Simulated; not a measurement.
# CsPbI2Br (P4/mmm): band gap by G0W0 on HSE06, part 2 of 2

Aim: the quasiparticle gap of CsPbI2Br (P4/mmm), starting from HSE06.

HSE06, then G0W0 on it, plane waves, PAW. Known limits of the many-body steps: finite bands, screening cutoff and k mesh; no spin-orbit coupling in G0W0.

So far. Step 2 (HSE06 levels on the mesh and at listed points): Over mesh and listed points the gap is 2.065 eV, direct, at k = (0.500, 0.500, 0.500).

In doubt: masses and optical values from hybrid runs of this build are listed as unsure (step 3), which bears on the screening that GW takes from such a start.

## (3) The quasiparticle correction

G0W0 replaces the xc potential by a self-energy built once from the orbitals of the start. Levels are corrected in the window of bands that the input names, at points of the mesh.

This step: G0W0 on HSE06, plane waves, PAW; PAW set soft_1.

Input file input.yaml:

```yaml
crystal:
  lattice:
    - [6.375296, 0.0, 0.0]
    - [0.0, 6.375296, 0.0]
    - [0.0, 0.0, 5.96222]
  atoms:
    - { symbol: Cs, position: [0.5, 0.5, 0.5] }
    - { symbol: Pb, position: [0.0, 0.0, 0.0] }
    - { symbol: I, position: [0.0, 0.5, 0.0] }
    - { symbol: I, position: [0.5, 0.0, 0.0] }
    - { symbol: Br, position: [0.0, 0.0, 0.5] }
kpoints:
  mp_grid: { grid: [4, 4, 4] }
hamiltonian:
  xc: hse06
  pseudopotentials: { kind: paw, paw: { folder: soft_1 } }
scf:
  occupations: { method: fixed }
gw:
  n_empty_bands: 1010
  ecut_chi: 150.0
  qp_bands: [v2, c2]
  qp_kpoints: band_edges
  screening: { model: contour_deformation }
```

Run with:

```console
dft run input.yaml --threads 2 --pin off --max-ram 92160MiB --backend cuda --events-out ev --progress --plain --runs-dir out --devices 1 --max-vram 13GiB
```

Numbers of over 12 decimals in the logs are rounded to 6 here.

Log:

```text
GPUs: using 1 of 1 available (devices: 1).
[...]
GPU FFT provider: cuFFT
GPU libraries: cuBLAS 13.8.2, cuFFT 12.4.0, cuSOLVER 12.3.4
Crystal: 5 atoms, lattice volume = 242.331 Å³
Basis set: ecut = 420 eV, 4695 PW (Γ)
Bands: 39, of which v1, the nominal top of the filled ones, is band 32 counted from 1 (31 counted from 0)
Symmetry: 16 space group operations
[...]
k-points: 18 of 64
[...]
GPU buffer pool allocated for 81000 grid points (all kernels)
[...]
SCF iter   1: F=—  HF=-35395.554056 eV  |F-HF|=—  |Δ(HF+E_count)|=         —  Δρ=1.84e-2  dr2=2.30e0  ethr=1.00e-1  ⟨swp⟩=8.1  Hψ=2149  notcnv=0
[...]
SCF iter   5: F=-35394.491663 eV  HF=-35394.491730 eV  |F-HF|=6.68e-5  |Δ(HF+E_count)|=   7.18e-4  Δρ=1.51e-4  dr2=1.03e-4  ethr=3.23e-6  ⟨swp⟩=4.6  Hψ=2043  notcnv=0
SCF 1 stopped early in 5 iterations: F = -35394.491663 eV  dr2 = 1.03e-4
[...]
GPU FFT provider: cuFFT
GPU libraries: cuBLAS 13.8.2, cuFFT 12.4.0, cuSOLVER 12.3.4
[...]
GPU buffer pool allocated for 81000 grid points (all kernels)
[...]
Frozen-core exchange: fock
SCF iter   1: F=—  HF=-35414.374767 eV  |F-HF|=—  |Δ(HF+E_count)|=         —  Δρ=3.04e-3  dr2=2.51e-2  ethr=1.61e-6  ⟨swp⟩=9.3  Hψ=3742  notcnv=0
[...]
SCF iter   5: F=-35414.374530 eV  HF=-35414.374535 eV  |F-HF|=5.48e-6  |Δ(HF+E_count)|=   8.64e-5  Δρ=4.77e-5  dr2=8.71e-6  ethr=1.39e-8  ⟨swp⟩=5.4  Hψ=2529  notcnv=0
SCF 2 stopped early in 5 iterations: F = -35414.374530 eV  dr2 = 8.71e-6
hybrid outer 1: dexx = +9.811e-3 eV, tail = 4.40e-5 eV
GPU FFT provider: cuFFT
GPU libraries: cuBLAS 13.8.2, cuFFT 12.4.0, cuSOLVER 12.3.4
GPU buffer pool allocated for 81000 grid points (all kernels)
[...]
Frozen-core exchange: fock
SCF iter   1: F=—  HF=-35414.374522 eV  |F-HF|=—  |Δ(HF+E_count)|=         —  Δρ=2.03e-5  dr2=8.73e-7  ethr=3.43e-7  ⟨swp⟩=3.6  Hψ=1628  notcnv=0
[...]
SCF iter   3: F=-35414.374523 eV  HF=-35414.374523 eV  |F-HF|=6.82e-9  |Δ(HF+E_count)|=   4.73e-8  Δρ=4.80e-6  dr2=2.21e-8  ethr=2.69e-11  ⟨swp⟩=3.3  Hψ=3428  notcnv=0
SCF 3 converged in 3 iterations: F = -35414.374523 eV  dr2 = 2.21e-8
[...]
NSCF: frozen V_eff on 18 k-points
Exchange-term sweep: 0 of 18 (spin, k) points
Exchange-term sweep: 1 of 18 (spin, k) points
Exchange-term sweep: 2 of 18 (spin, k) points
Exchange-term sweep: 3 of 18 (spin, k) points
Exchange-term sweep: 4 of 18 (spin, k) points
Exchange-term sweep: 5 of 18 (spin, k) points
Exchange-term sweep: 6 of 18 (spin, k) points
Exchange-term sweep: 7 of 18 (spin, k) points
Exchange-term sweep: 8 of 18 (spin, k) points
Exchange-term sweep: 9 of 18 (spin, k) points
Exchange-term sweep: 10 of 18 (spin, k) points
Exchange-term sweep: 11 of 18 (spin, k) points
Exchange-term sweep: 12 of 18 (spin, k) points
Exchange-term sweep: 13 of 18 (spin, k) points
Exchange-term sweep: 14 of 18 (spin, k) points
Exchange-term sweep: 15 of 18 (spin, k) points
Exchange-term sweep: 16 of 18 (spin, k) points
Exchange-term sweep: 17 of 18 (spin, k) points
Exchange-term sweep: 18 of 18 (spin, k) points
G₀W₀ screening: q 1/18
[... further progress lines ...]
[...]
Free energy (F): -35414.374523 eV
Frozen-core exchange: fock
[...]
Internal energy: -35414.374523 eV  (E = F + TS)
E sigma→0 (E₀):  -35414.374523 eV
Fermi energy:    3.311151 eV
[...]
--- Band table (eV; the first three rows and the last of 18) ---
  k-point 0: bands = [... 28 lower, 1.6432, 1.6534, 1.6992, 1.6992, 7.1009, 7.9832, 8.4169]
  k-point 1: bands = [... 28 lower, 1.5484, 1.5519, 1.6571, 1.6571, 7.7329, 8.2015, 8.4520]
  k-point 2: bands = [... 28 lower, 1.4563, 1.6171, 1.6171, 1.8972, 6.4810, 8.8315, 8.9020]
  k-point 17: bands = [... 28 lower, 1.9389, 1.9389, 2.1397, 3.3112, 5.3133, 5.3133, 5.5244]
  guard bands above this table: 4 of the run's 39 bands. The solve was not asked for them (output.publish_guard_bands: true or output.eigenvalues: true publishes all)
--- G₀W₀: contour deformation, 7 samples at zero and on the imaginary axis and 2 off it, 64 q-points, 1010 empty bands' worth ---
  eigenvalues of the whole cell's RPA ε∞ on this k-mesh (on a slab, of 1 + 4πα/V) = 3.9864, 5.0605, 5.0605; static W/v taken at q = 0 is 0.214091
  gw.qp_kpoints: band_edges: 7 of 18 stored k-points solved, in 1 pass; an edge of the gap read off the rows below is read off those points alone
    valence top: of the k-points left out ik 7 came nearest to being solved in a further pass, in band 32 (counted from 1, as in the quasiparticle table): it holds the edge there only if its correction is more favourable than any solved in that band by at least 0.980 eV; those differ by 0.126 eV
    conduction bottom: of the k-points left out ik 7 came nearest to being solved in a further pass, in band 33 (counted from 1, as in the quasiparticle table): it holds the edge there only if its correction is more favourable than any solved in that band by at least 0.544 eV; those differ by 0.102 eV
    ik  band        ε_KS         Σx   Σc(E_QP)       V_xc       Z   E_QP_lin       E_QP  E_QP is
     0    31      1.6992   -17.1303     1.6951   -14.7039  0.7710     0.9557     0.9679  root
     0    32      1.6992   -17.1303     1.6951   -14.7039  0.7710     0.9557     0.9679  root
     0    33      7.1009    -3.4698    -3.0817    -6.6141  0.8365     7.1635     7.1635  root
     0    34      7.9832    -3.0490    -3.0232    -6.2245  0.8346     8.1360     8.1355  root
     8    31      1.9102   -18.1347     1.8688   -15.5247  0.7704     1.1568     1.1691  root
     8    32      2.7198   -17.9506     0.7716   -16.5695  0.7883     2.1039     2.1102  root
     8    33      5.7453    -8.4053    -3.2087   -11.7738  0.8015     5.9055     5.9052  root
     8    34      6.0433    -8.2798    -3.3159   -11.7739  0.8010     6.2221     6.2216  root
    13    31      1.8842   -17.2322     1.6955   -14.7835  0.7731     1.1184     1.1311  root
    13    32      2.4000   -17.1437     0.8013   -15.7258  0.7871     1.7765     1.7833  root
    13    33      5.7551    -8.5177    -3.1945   -11.8742  0.8011     5.9175     5.9171  root
    13    34      7.3335    -8.8077    -3.5470   -12.5048  0.7844     7.4841     7.4836  root
    14    31      1.9240   -18.1276     1.8578   -15.5286  0.7706     1.1705     1.1828  root
    14    32      2.8279   -17.7471     0.6556   -16.4858  0.7900     2.2162     2.2222  root
    14    33      5.5403    -8.2693    -3.1658   -11.5893  0.8036     5.6949     5.6945  root
    14    34      5.7876    -8.0127    -3.2474   -11.4305  0.8043     5.9584     5.9579  root
    15    31      2.1172   -17.2887     1.5979   -14.9432  0.7762     1.3576     1.3697  root
    15    32      2.7388   -17.1763     0.6352   -15.9145  0.7916     2.1055     2.1121  root
    15    33      5.7646    -8.5252    -3.1895   -11.8793  0.8010     5.9296     5.9292  root
    15    34      5.7646    -8.5252    -3.1895   -11.8793  0.8010     5.9296     5.9292  root
    16    31      2.1284   -17.3172     1.5952   -14.9752  0.7763     1.3696     1.3817  root
    16    32      2.8646   -17.1203     0.5364   -15.9634  0.7930     2.2378     2.2441  root
    16    33      5.5457    -8.3186    -3.1554   -11.6307  0.8034     5.7028     5.7025  root
    16    34      5.5457    -8.3186    -3.1554   -11.6307  0.8034     5.7028     5.7025  root
    17    31      2.1397   -17.3462     1.5924   -15.0078  0.7763     1.3818     1.3938  root
    17    32      3.3112   -17.6969     0.3985   -16.6850  0.7955     2.6920     2.6978  root
    17    33      5.3133    -7.9749    -3.1372   -11.2614  0.8062     5.4629     5.4626  root
    17    34      5.3133    -7.9749    -3.1372   -11.2614  0.8062     5.4629     5.4626  root
```

Elapsed: 4.8 min, on 1 × NVIDIA H100 80GB HBM3 (shared by 6 runs) with 2 threads of AMD EPYC 7R13 (Zen 3), shared host; peak memory 6.5 GiB.

This step gave:

| Quantity | Value |
| --- | --- |
| bands summed | 1042 |
| RPA ε∞ on this mesh (eigenvalues) | 3.986, 5.061, 5.061 |
| plane waves in the screening matrix | 995 |
| q-points in the mesh | 64 |
| G0W0 gap over the corrected points | 2.765 eV |
| k of the valence top | -0.5, -0.5, -0.5 |
| k of the conduction bottom | -0.5, -0.5, -0.5 |
| starting gap on the mesh | 2.002 eV |
| Z at the valence top | 0.7955 |
| Z at the conduction bottom | 0.8062 |
| least direct G0W0 gap over the corrected points | 2.765 eV |

Over 7 of 18 irreducible mesh points the G0W0 gap is 2.765 eV, direct, at k = (-0.500, -0.500, -0.500). The HSE06 gap of this run on the mesh is 2.002 eV. The two states that bound the G0W0 gap lie that far apart at the start, so the correction of the gap is 2.765 − 2.002 = +0.763 eV. The start of this run differs from the step before in mesh (2×2×4 and 4×4×4).

Labels follow the order of the start: v1 is the top filled band, c1 the lowest empty one; levels that stay degenerate share a row, the window can cut a multiplet, doubted levels are not marked in this list, bands outside the window were not corrected, and the list may be a part of the corrected levels. The levels before and after the correction (eV, zero at the valence-band top of each column):

```
       conduction bottom  valence top
HSE06               2.00         0.00
 G0W0               2.76         0.00
```

```
                        level  occupation  energy (eV)
HSE06     (-0.5 -0.5 -0.5) v2           2       -1.171
HSE06     (-0.5 -0.5 -0.5) v1           2        0.000
HSE06  (-0.5 -0.5 -0.5) c1-c2           0        2.002
 G0W0     (-0.5 -0.5 -0.5) v2           2       -1.304
 G0W0     (-0.5 -0.5 -0.5) v1           2        0.000
 G0W0  (-0.5 -0.5 -0.5) c1-c2           0        2.765
```

The parts of the quasiparticle energy for the two states that bound the G0W0 gap, in eV on the run's own scale (QP = start + Σx + Σc − Vxc, with Σc at the quasiparticle energy):

```
             edge                         k  band  start       Σx      Σc      Vxc      Z     QP
      valence top  (-0.500, -0.500, -0.500)    32  3.311  −17.697   0.399  −16.685  0.795  2.698
conduction bottom  (-0.500, -0.500, -0.500)    33  5.313   −7.975  −3.137  −11.261  0.806  5.463
```

For a hybrid start, Vxc holds its share of exact exchange.

## (4) Side by side

Each gap is the least one over the points named; times are wall times on shared hosts, not benchmarks. A G0W0 time includes the run's own self-consistent start. Runs with listed points see these and the mesh alone, so an edge that moves elsewhere is missed. Symmetry makes (0.500, 0.500, 0.500) and (-0.500, -0.500, -0.500) one point.

```
     level   mesh       files, cutoff  bands summed, screening                           points  gap (eV)               valence top         conduction bottom  least direct gap (eV)     time
     HSE06  2×2×4  soft_1 PAW, 420 eV                        -           mesh and listed points     2.065     (0.500, 0.500, 0.500)     (0.500, 0.500, 0.500)                  2.065     24 s
G0W0@HSE06  4×4×4  soft_1 PAW, 420 eV             1042, 150 eV  7 of 18 irreducible mesh points     2.765  (-0.500, -0.500, -0.500)  (-0.500, -0.500, -0.500)                  2.765  4.8 min
```

## (5) Summary of results

| Quantity | Value |
| --- | --- |
| HSE06 gap over mesh and listed points | 2.065 eV, direct, at k = (0.500, 0.500, 0.500) |
| G0W0@HSE06 gap over 7 of 18 irreducible mesh points | 2.765 eV, direct, at k = (-0.500, -0.500, -0.500) |
| GW settings | 4×4×4 mesh, 1010 empty bands, screening to 150 eV, PAW set soft_1 files |
| known limits | finite bands, screening cutoff and k mesh; no spin-orbit coupling in G0W0 |

What this shows: Over 7 of 18 irreducible mesh points the G0W0 gap is 2.765 eV, direct, at k = (-0.500, -0.500, -0.500). The HSE06 gap of this run on the mesh is 2.002 eV. The two states that bound the G0W0 gap lie that far apart at the start, so the correction of the gap is 2.765 − 2.002 = +0.763 eV. The valence state moves by 2.698 − 3.311 = −0.613 eV and the conduction state by 5.463 − 5.313 = +0.150 eV, on the run's own scale; how far single levels stand from their limit in bands is not shown. Both edges that HSE06 shows over mesh and listed points lie at k points where levels were corrected. Levels at other points were not corrected, so a lower G0W0 gap elsewhere in the zone is not ruled out. No second run with other bands and screening cutoff is shown, so the distance to the basis limit is not known. On another start, G0W0@PBE runs of this series (4×4×4 mesh, soft_1 PAW; not shown as steps) give 2.139 eV with 198 bands and 45 eV, 2.301 eV with 501 bands and 90 eV and 2.436 eV with 1042 bands and 150 eV. G0W0 on other starts in this series, not shown as steps and not all at these settings: 2.436 eV on PBE (4×4×4, soft_1 PAW, 1042 bands, 150 eV) and 2.400 eV on PBEsol (4×4×4, soft_1 PAW, 1042 bands, 150 eV). Two runs of this series at another level, not shown as steps, test spin-orbit coupling. PBE+SOC against PBE: 0.277 − 1.470 = −1.193 eV. The runs also differ in occupations, so how much of this comes from spin-orbit coupling alone is not known. The spin-orbit run sees mesh and listed points alone, so its gap is an upper bound: the coupling can move an edge off these points, and the change over the zone, its sign included where it is small, is not known. The order of the bands was not checked, so with a gap cut this far they may have crossed. What spin-orbit coupling does to the G0W0 levels was not computed, so no sum with the G0W0 gap is formed. The G0W0 runs are scalar-relativistic. No pair of G0W0 runs that differ in the mesh alone is shown (4×4×4 is a supercell whose nearest images lie 24 Å apart), so the error from the mesh is not known here. G0W0 is shown with one set of atomic data (soft_1 PAW), so the error from the files is not known here.

[Paths, hosts, dates, memory and timing lines, banners, echoed tables and standing remarks are left out of the program output.]

[Logs are printed without paths, hosts, clocks, repeated set-up lines and the standing remarks that a program may print on its own settings, such as how far it seeks lower states.]

[Runs of the session that timed out or met a known fault of the program may be left out.]

[Cells called generated may have been cut or substituted from an entry of the Crystallography Open Database or the Materials Project.]

[Hosts, paths, dates, database ids (printed as entryN), source tags and the programs' standing remarks are cut or masked in the printed files.]

[Where an RPA ε∞ is given, it is that of the G0W0 mesh and is not shown converged in it. Names of k-points follow the symmetry that the program found, which can be lower than the space group named. Band edges on a path are those of the sampled points; other points can move an edge, and change direct to indirect where valleys lie close.]

[Hybrid gaps are those of their k-mesh and are not shown converged in it.]
